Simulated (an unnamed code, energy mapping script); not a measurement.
# EuGe3Rh: energy mapping under LDA+U (6 eV), part 2 of 3

How strongly do the moments of EuGe3Rh couple under LDA+U (6 eV)? The plan is to run several orders and fit a Heisenberg model.

LDA with U = 6 eV on Eu f, ortho-atomic projectors; plane waves, U on orthogonalised atomic orbitals unless named otherwise, collinear spin, no spin–orbit coupling.

So far. Step 4 (Run 3 (parallel; cell B, 10 atoms)): The run ends ferromagnetic. For each magnetic atom its energy differs from the parallel run of the first cell by -1.61 meV, an error that one common reference would have brought in. Step 5 (Run 4 (compensated +−; cell B, 10 atoms)): The run ends antiferromagnetic, 2.37 meV a magnetic atom below the parallel order of its cell (energies taken at zero occupation width, not the printed F).

## Step 6: Parallel start in cell C (10 atoms)

The parallel order again, as the reference for this cell.

This run holds the same structure in another cell (a 4.410 → 5.922 Å, b 4.410 → 5.922 Å, c 10.070 → 6.236 Å, γ 90.0 → 116.5°).

Contents of input.yaml:

```yaml
crystal:
  lattice:
    - [2.20491697, -2.20491697, -5.03500191]
    - [2.20491697, -2.20491697, 5.03500191]
    - [-4.40983394, -4.40983394, 0.0]
  atoms:
    - { symbol: Eu, position: [0.49804317, 0.50195683, 0.5], spin: 7.0 }
    - { symbol: Eu, position: [0.99804317, 0.00195683, 0.0], spin: 7.0 }
    - { symbol: Ge, position: [0.50573133, 0.99426867, 0.25] }
    - { symbol: Ge, position: [0.00573133, 0.49426867, 0.75] }
    - { symbol: Ge, position: [0.00573133, 0.49426867, 0.25] }
    - { symbol: Ge, position: [0.50573133, 0.99426867, 0.75] }
    - { symbol: Ge, position: [0.91346086, 0.08653914, 0.5] }
    - { symbol: Ge, position: [0.41346086, 0.58653914, 0.0] }
    - { symbol: Rh, position: [0.1512333, 0.8487667, 0.5] }
    - { symbol: Rh, position: [0.6512333, 0.3487667, 0.0] }
magnetization:
  spin_polarized: true
kpoints:
  mp_grid: { grid: [8, 8, 7] }
hamiltonian:
  xc: lda
  hubbard:
    sites:
      - { species: Eu, l: f, u_eff: 6.0 }
      - { site: 0, l: f, u_eff: 6.0, starting_ns: [{ spin: up, occupation_matrix: eu1_major }, { spin: down, occupation_matrix: eu1_minor }] }
      - { site: 1, l: f, u_eff: 6.0, starting_ns: [{ spin: up, occupation_matrix: eu1_major }, { spin: down, occupation_matrix: eu1_minor }] }
    projectors: ortho-atomic
    occupation_matrices:
      eu1_major:
        matrix:
          - [0.987, 0.0, 0.0, 0.0, 0.0, 0.0, 0.0]
          - [0.0, 0.991, 0.0, 0.0, 0.0, -0.003, 0.0]
          - [0.0, 0.0, 0.991, 0.0, 0.0, 0.0, 0.003]
          - [0.0, 0.0, 0.0, 0.991, 0.0, 0.0, 0.0]
          - [0.0, 0.0, 0.0, 0.0, 0.986, 0.0, 0.0]
          - [0.0, -0.003, 0.0, 0.0, 0.0, 0.99, 0.0]
          - [0.0, 0.0, 0.003, 0.0, 0.0, 0.0, 0.99]
      eu1_minor:
        matrix:
          - [0.002, 0.0, 0.0, 0.0, 0.0, 0.0, 0.0]
          - [0.0, 0.001, 0.0, 0.0, 0.0, 0.0, 0.0]
          - [0.0, 0.0, 0.001, 0.0, 0.0, 0.0, 0.0]
          - [0.0, 0.0, 0.0, 0.002, 0.0, 0.0, 0.0]
          - [0.0, 0.0, 0.0, 0.0, 0.002, 0.0, 0.0]
          - [0.0, 0.0, 0.0, 0.0, 0.0, 0.001, 0.0]
          - [0.0, 0.0, 0.0, 0.0, 0.0, 0.0, 0.001]
scf:
  occupations: { method: fermi_dirac, width: 0.1 }
output:
  eigenvalues: true
```

Started as:

```bash
$ dft run input.yaml --threads 8 --pin off --max-ram 61440MiB --backend cuda --events-out ev --progress --plain --runs-dir out --max-vram 78GiB
```

Numbers of over 12 decimals in the logs are rounded to 6 here.

The program printed:

```text
[...]
Crystal: 10 atoms, lattice volume = 195.828 Å³
Basis set: ecut = 420 eV, 3827 PW (Γ)
Bands: 100, of which v1, the nominal top of the filled ones, is band 76 counted from 1 (75 counted from 0)
Symmetry: 8 space group operations
[...]
k-points: 84 of 448 (time reversal used)
[...]
Starting moments: Σ|m| = 14 μB on 2 of 10 sites
[...]
SCF 1 converged in 16 iterations: F = -54989.002609 eV  dr2 = 2.06e-8
[...]
SCF converged after 16 iterations
[...]
--- Specified on-site occupations, and those of the state reported ---
  electrons in the specified blocks: 13.8720 specified, 13.8743 found
[...]
--- Band table (eV; the first three rows and the last of 168) ---
[...]
Occupation matrices written to <dir>
```

Elapsed: 6.4 s, on 1 × NVIDIA GB200 with 8 threads of Arm Neoverse V2, shared host; peak memory 1.7 GiB; 36 s of CPU time.

The run ends ferromagnetic. For each magnetic atom its energy differs from the parallel run of the first cell by 0.64 meV, an error that one common reference would have brought in.

## Step 7: Order 6: compensated +−, cell C of 10 atoms

This order reverses 4 of the 4 neighbours at 4.41 Å, 4 of the 8 neighbours at 5.92 Å and 0 of the 4 neighbours at 6.24 Å, counted for an average magnetic atom.

input.yaml, as its differences from that of step 6:

```diff
@@ -7,3 +7,3 @@
     - { symbol: Eu, position: [0.49804317, 0.50195683, 0.5], spin: 7.0 }
-    - { symbol: Eu, position: [0.99804317, 0.00195683, 0.0], spin: 7.0 }
+    - { symbol: Eu, position: [0.99804317, 0.00195683, 0.0], spin: -7.0 }
     - { symbol: Ge, position: [0.50573133, 0.99426867, 0.25] }
@@ -26,3 +26,3 @@
       - { site: 0, l: f, u_eff: 6.0, starting_ns: [{ spin: up, occupation_matrix: eu1_major }, { spin: down, occupation_matrix: eu1_minor }] }
-      - { site: 1, l: f, u_eff: 6.0, starting_ns: [{ spin: up, occupation_matrix: eu1_major }, { spin: down, occupation_matrix: eu1_minor }] }
+      - { site: 1, l: f, u_eff: 6.0, starting_ns: [{ spin: up, occupation_matrix: eu1_minor }, { spin: down, occupation_matrix: eu1_major }] }
     projectors: ortho-atomic
```

The program printed:

```text
[...]
Crystal: 10 atoms, lattice volume = 195.828 Å³
Basis set: ecut = 420 eV, 3827 PW (Γ)
Bands: 100, of which v1, the nominal top of the filled ones, is band 76 counted from 1 (75 counted from 0)
Symmetry: 4 space group operations
[...]
k-points: 84 of 448 (time reversal used)
[...]
Starting moments: Σ|m| = 14 μB on 2 of 10 sites
[...]
SCF 1 converged in 16 iterations: F = -54989.006165 eV  dr2 = 3.20e-8
[...]
SCF converged after 16 iterations
[...]
--- Specified on-site occupations, and those of the state reported ---
  electrons in the specified blocks: 13.8720 specified, 13.8736 found
[...]
--- Band table (eV; the first three rows and the last of 168) ---
[...]
Occupation matrices written to <dir>
```

Run time: 7 s. Hardware: 1 × NVIDIA GB200 with 8 threads; peak memory 1.7 GiB; 39 s of CPU time.

The run ends antiferromagnetic, 1.76 meV a magnetic atom below the parallel order of its cell (energies taken at zero occupation width, not the printed F).

## Step 8: Run 7 (parallel; cell D, 15 atoms)

The parallel order again, as the reference for this cell.

Contents of input.yaml:

```yaml
crystal:
  lattice:
    - [0.0, -4.40983394, 0.0]
    - [-4.40983394, 0.0, 0.0]
    - [2.20491697, 2.20491697, -15.10500573]
  atoms:
    - { symbol: Eu, position: [0.66601439, 0.66601439, 0.33202878], spin: 7.0 }
    - { symbol: Eu, position: [0.332681057, 0.332681057, 0.665362113], spin: 7.0 }
    - { symbol: Eu, position: [0.999347723, 0.999347723, 0.998695447], spin: 7.0 }
    - { symbol: Ge, position: [0.585243777, 0.085243777, 0.170487553] }
    - { symbol: Ge, position: [0.251910443, 0.751910443, 0.503820887] }
    - { symbol: Ge, position: [0.91857711, 0.41857711, 0.83715422] }
    - { symbol: Ge, position: [0.085243777, 0.585243777, 0.170487553] }
    - { symbol: Ge, position: [0.751910443, 0.251910443, 0.503820887] }
    - { symbol: Ge, position: [0.41857711, 0.91857711, 0.83715422] }
    - { symbol: Ge, position: [0.47115362, 0.47115362, 0.94230724] }
    - { symbol: Ge, position: [0.137820287, 0.137820287, 0.275640573] }
    - { symbol: Ge, position: [0.804486953, 0.804486953, 0.608973907] }
    - { symbol: Rh, position: [0.5504111, 0.5504111, 0.1008222] }
    - { symbol: Rh, position: [0.217077767, 0.217077767, 0.434155533] }
    - { symbol: Rh, position: [0.883744433, 0.883744433, 0.767488867] }
magnetization:
  spin_polarized: true
kpoints:
  mp_grid: { grid: [10, 10, 10] }
hamiltonian:
  xc: lda
  hubbard:
    sites:
      - { species: Eu, l: f, u_eff: 6.0 }
      - { site: 0, l: f, u_eff: 6.0, starting_ns: [{ spin: up, occupation_matrix: eu1_major }, { spin: down, occupation_matrix: eu1_minor }] }
      - { site: 1, l: f, u_eff: 6.0, starting_ns: [{ spin: up, occupation_matrix: eu1_major }, { spin: down, occupation_matrix: eu1_minor }] }
      - { site: 2, l: f, u_eff: 6.0, starting_ns: [{ spin: up, occupation_matrix: eu1_major }, { spin: down, occupation_matrix: eu1_minor }] }
    projectors: ortho-atomic
    occupation_matrices:
      eu1_major:
        matrix:
          - [0.987, 0.0, 0.0, 0.0, 0.0, 0.0, 0.0]
          - [0.0, 0.991, 0.0, 0.0, 0.0, -0.003, 0.0]
          - [0.0, 0.0, 0.991, 0.0, 0.0, 0.0, 0.003]
          - [0.0, 0.0, 0.0, 0.991, 0.0, 0.0, 0.0]
          - [0.0, 0.0, 0.0, 0.0, 0.986, 0.0, 0.0]
          - [0.0, -0.003, 0.0, 0.0, 0.0, 0.99, 0.0]
          - [0.0, 0.0, 0.003, 0.0, 0.0, 0.0, 0.99]
      eu1_minor:
        matrix:
          - [0.002, 0.0, 0.0, 0.0, 0.0, 0.0, 0.0]
          - [0.0, 0.001, 0.0, 0.0, 0.0, 0.0, 0.0]
          - [0.0, 0.0, 0.001, 0.0, 0.0, 0.0, 0.0]
          - [0.0, 0.0, 0.0, 0.002, 0.0, 0.0, 0.0]
          - [0.0, 0.0, 0.0, 0.0, 0.002, 0.0, 0.0]
          - [0.0, 0.0, 0.0, 0.0, 0.0, 0.001, 0.0]
          - [0.0, 0.0, 0.0, 0.0, 0.0, 0.0, 0.001]
scf:
  occupations: { method: fermi_dirac, width: 0.1 }
output:
  eigenvalues: true
```

The program printed:

```text
[...]
Crystal: 15 atoms, lattice volume = 293.742 Å³
Basis set: ecut = 420 eV, 5803 PW (Γ)
Bands: 150, of which v1, the nominal top of the filled ones, is band 114 counted from 1 (113 counted from 0)
Symmetry: 24 space group operations
[...]
k-points: 102 of 1000 (time reversal used)
[...]
Starting moments: Σ|m| = 21 μB on 3 of 15 sites
[...]
SCF iter  11: F=—  HF=-82483.508422 eV  |F-HF|=—  |Δ(HF+E_count)|=   7.52e-2  Δρ=1.34e-3 (↑1.34e-3 ↓2.19e-4)  dr2=3.60e-3  dr2_m=1.56e-3  M=20.934 μB ∫|m|=21.353 μB  β_m=0.50  ethr=6.36e-8  ⟨swp⟩=3.0  Hψ=74022  notcnv=0  defer=3261
[...]
SCF 1 converged in 16 iterations: F = -82483.507394 eV  dr2 = 4.08e-8
[...]
SCF converged after 16 iterations
[...]
Occupation matrices written to <dir>
```

The job ended after 11 s (1 × NVIDIA GB200 with 8 threads; peak memory 2.8 GiB).

The run ends ferromagnetic. For each magnetic atom its energy differs from the parallel run of the first cell by -1.21 meV, an error that one common reference would have brought in.

## Step 9: Order 8: uncompensated ++−, cell D of 15 atoms

This order reverses 0 of the 4 neighbours at 4.41 Å, 5.33 of the 8 neighbours at 5.92 Å and 0 of the 4 neighbours at 6.24 Å, counted for an average magnetic atom.

input.yaml, as its differences from that of step 8:

```diff
@@ -8,3 +8,3 @@
     - { symbol: Eu, position: [0.332681057, 0.332681057, 0.665362113], spin: 7.0 }
-    - { symbol: Eu, position: [0.999347723, 0.999347723, 0.998695447], spin: 7.0 }
+    - { symbol: Eu, position: [0.999347723, 0.999347723, 0.998695447], spin: -7.0 }
     - { symbol: Ge, position: [0.585243777, 0.085243777, 0.170487553] }
@@ -32,3 +32,3 @@
       - { site: 1, l: f, u_eff: 6.0, starting_ns: [{ spin: up, occupation_matrix: eu1_major }, { spin: down, occupation_matrix: eu1_minor }] }
-      - { site: 2, l: f, u_eff: 6.0, starting_ns: [{ spin: up, occupation_matrix: eu1_major }, { spin: down, occupation_matrix: eu1_minor }] }
+      - { site: 2, l: f, u_eff: 6.0, starting_ns: [{ spin: up, occupation_matrix: eu1_minor }, { spin: down, occupation_matrix: eu1_major }] }
     projectors: ortho-atomic
```

The program printed:

```text
[...]
Crystal: 15 atoms, lattice volume = 293.742 Å³
Basis set: ecut = 420 eV, 5803 PW (Γ)
Bands: 150, of which v1, the nominal top of the filled ones, is band 114 counted from 1 (113 counted from 0)
Symmetry: 8 space group operations
[...]
k-points: 102 of 1000 (time reversal used)
[...]
Starting moments: Σ|m| = 21 μB on 3 of 15 sites
[...]
SCF iter   9: F=—  HF=-82483.512159 eV  |F-HF|=—  |Δ(HF+E_count)|=   3.15e-1  Δρ=5.10e-4 (↑4.70e-4 ↓5.10e-4)  dr2=1.40e-3  dr2_m=2.21e-4  M=6.984 μB ∫|m|=21.375 μB  β_m=0.57  ethr=3.21e-7  ⟨swp⟩=3.1  Hψ=69425  notcnv=0  defer=4279
[...]
SCF 1 converged in 15 iterations: F = -82483.512623 eV  dr2 = 4.27e-8
[...]
SCF converged after 15 iterations
[...]
Occupation matrices written to <dir>
```

The job ended after 11 s (1 × NVIDIA GB200 with 8 threads; peak memory 2.7 GiB).

The run ends ferrimagnetic, 1.76 meV a magnetic atom below the parallel order of its cell (energies taken at zero occupation width, not the printed F).

## Step 10: Parallel start in cell E (15 atoms)

The parallel order again, as the reference for this cell.

This run holds the same structure in another cell (b 4.410 → 5.922 Å, c 15.424 → 12.319 Å, α 98.2 → 85.4°, β 98.2 → 79.7°, γ 90.0 → 68.1°).

Contents of input.yaml:

```yaml
crystal:
  lattice:
    - [4.40983394, 0.0, 0.0]
    - [2.20491697, -2.20491697, -5.03500191]
    - [2.20491697, 11.02458485, -5.03500191]
  atoms:
    - { symbol: Eu, position: [0.00195683, 0.996738617, 0.999347723], spin: 7.0 }
    - { symbol: Eu, position: [0.00195683, 0.663405283, 0.332681057], spin: 7.0 }
    - { symbol: Eu, position: [0.00195683, 0.33007195, 0.66601439], spin: 7.0 }
    - { symbol: Ge, position: [0.74426867, 0.59288555, 0.91857711] }
    - { symbol: Ge, position: [0.74426867, 0.259552217, 0.251910443] }
    - { symbol: Ge, position: [0.74426867, 0.926218883, 0.585243777] }
    - { symbol: Ge, position: [0.24426867, 0.426218883, 0.085243777] }
    - { symbol: Ge, position: [0.24426867, 0.09288555, 0.41857711] }
    - { symbol: Ge, position: [0.24426867, 0.759552217, 0.751910443] }
    - { symbol: Ge, position: [0.58653914, 0.022434767, 0.804486953] }
    - { symbol: Ge, position: [0.58653914, 0.689101433, 0.137820287] }
    - { symbol: Ge, position: [0.58653914, 0.3557681, 0.47115362] }
    - { symbol: Rh, position: [0.3487667, 0.418722167, 0.883744433] }
    - { symbol: Rh, position: [0.3487667, 0.085388833, 0.217077767] }
    - { symbol: Rh, position: [0.3487667, 0.7520555, 0.5504111] }
magnetization:
  spin_polarized: true
kpoints:
  mp_grid: { grid: [11, 11, 11] }
hamiltonian:
  xc: lda
  hubbard:
    sites:
      - { species: Eu, l: f, u_eff: 6.0 }
      - { site: 0, l: f, u_eff: 6.0, starting_ns: [{ spin: up, occupation_matrix: eu1_major }, { spin: down, occupation_matrix: eu1_minor }] }
      - { site: 1, l: f, u_eff: 6.0, starting_ns: [{ spin: up, occupation_matrix: eu1_major }, { spin: down, occupation_matrix: eu1_minor }] }
      - { site: 2, l: f, u_eff: 6.0, starting_ns: [{ spin: up, occupation_matrix: eu1_major }, { spin: down, occupation_matrix: eu1_minor }] }
    projectors: ortho-atomic
    occupation_matrices:
      eu1_major:
        matrix:
          - [0.987, 0.0, 0.0, 0.0, 0.0, 0.0, 0.0]
          - [0.0, 0.991, 0.0, 0.0, 0.0, -0.003, 0.0]
          - [0.0, 0.0, 0.991, 0.0, 0.0, 0.0, 0.003]
          - [0.0, 0.0, 0.0, 0.991, 0.0, 0.0, 0.0]
          - [0.0, 0.0, 0.0, 0.0, 0.986, 0.0, 0.0]
          - [0.0, -0.003, 0.0, 0.0, 0.0, 0.99, 0.0]
          - [0.0, 0.0, 0.003, 0.0, 0.0, 0.0, 0.99]
      eu1_minor:
        matrix:
          - [0.002, 0.0, 0.0, 0.0, 0.0, 0.0, 0.0]
          - [0.0, 0.001, 0.0, 0.0, 0.0, 0.0, 0.0]
          - [0.0, 0.0, 0.001, 0.0, 0.0, 0.0, 0.0]
          - [0.0, 0.0, 0.0, 0.002, 0.0, 0.0, 0.0]
          - [0.0, 0.0, 0.0, 0.0, 0.002, 0.0, 0.0]
          - [0.0, 0.0, 0.0, 0.0, 0.0, 0.001, 0.0]
          - [0.0, 0.0, 0.0, 0.0, 0.0, 0.0, 0.001]
scf:
  occupations: { method: fermi_dirac, width: 0.1 }
output:
  eigenvalues: true
```

The program printed:

```text
[...]
Crystal: 15 atoms, lattice volume = 293.742 Å³
Basis set: ecut = 420 eV, 5745 PW (Γ)
Bands: 150, of which v1, the nominal top of the filled ones, is band 114 counted from 1 (113 counted from 0)
Symmetry: 6 space group operations
[...]
k-points: 366 of 1331 (time reversal used)
[...]
Starting moments: Σ|m| = 21 μB on 3 of 15 sites
[...]
SCF iter  11: F=—  HF=-82483.506472 eV  |F-HF|=—  |Δ(HF+E_count)|=   7.64e-2  Δρ=1.37e-3 (↑1.37e-3 ↓2.24e-4)  dr2=3.84e-3  dr2_m=1.63e-3  M=20.937 μB ∫|m|=21.353 μB  β_m=0.49  ethr=6.06e-8  ⟨swp⟩=3.0  Hψ=266014  notcnv=0  defer=11783
[...]
SCF 1 converged in 16 iterations: F = -82483.505188 eV  dr2 = 3.41e-8
[...]
SCF converged after 16 iterations
[...]
Occupation matrices written to <dir>
```

Wall time 41 s (1 × NVIDIA GB200 with 8 threads); peak memory 7.2 GiB; 4.1 min of CPU time.

The run ends ferromagnetic. For each magnetic atom its energy differs from the parallel run of the first cell by 0.00 meV, an error that one common reference would have brought in.

[end of part 2 of 3]

[Logs and program files are shortened in this print: banners, set-up blocks, solver, clock and traceback lines can be left out without a mark of their own.]

[Logs are printed without paths, hosts, clocks, repeated set-up lines and the standing remarks that a program may print on its own settings, such as how far it seeks lower states.]

[Hosts, paths, dates, database ids (printed as entryN), source tags and the programs' standing remarks are cut or masked in the printed files.]

[Where a cell is said to come from a database of computed structures, the database is the Materials Project.]
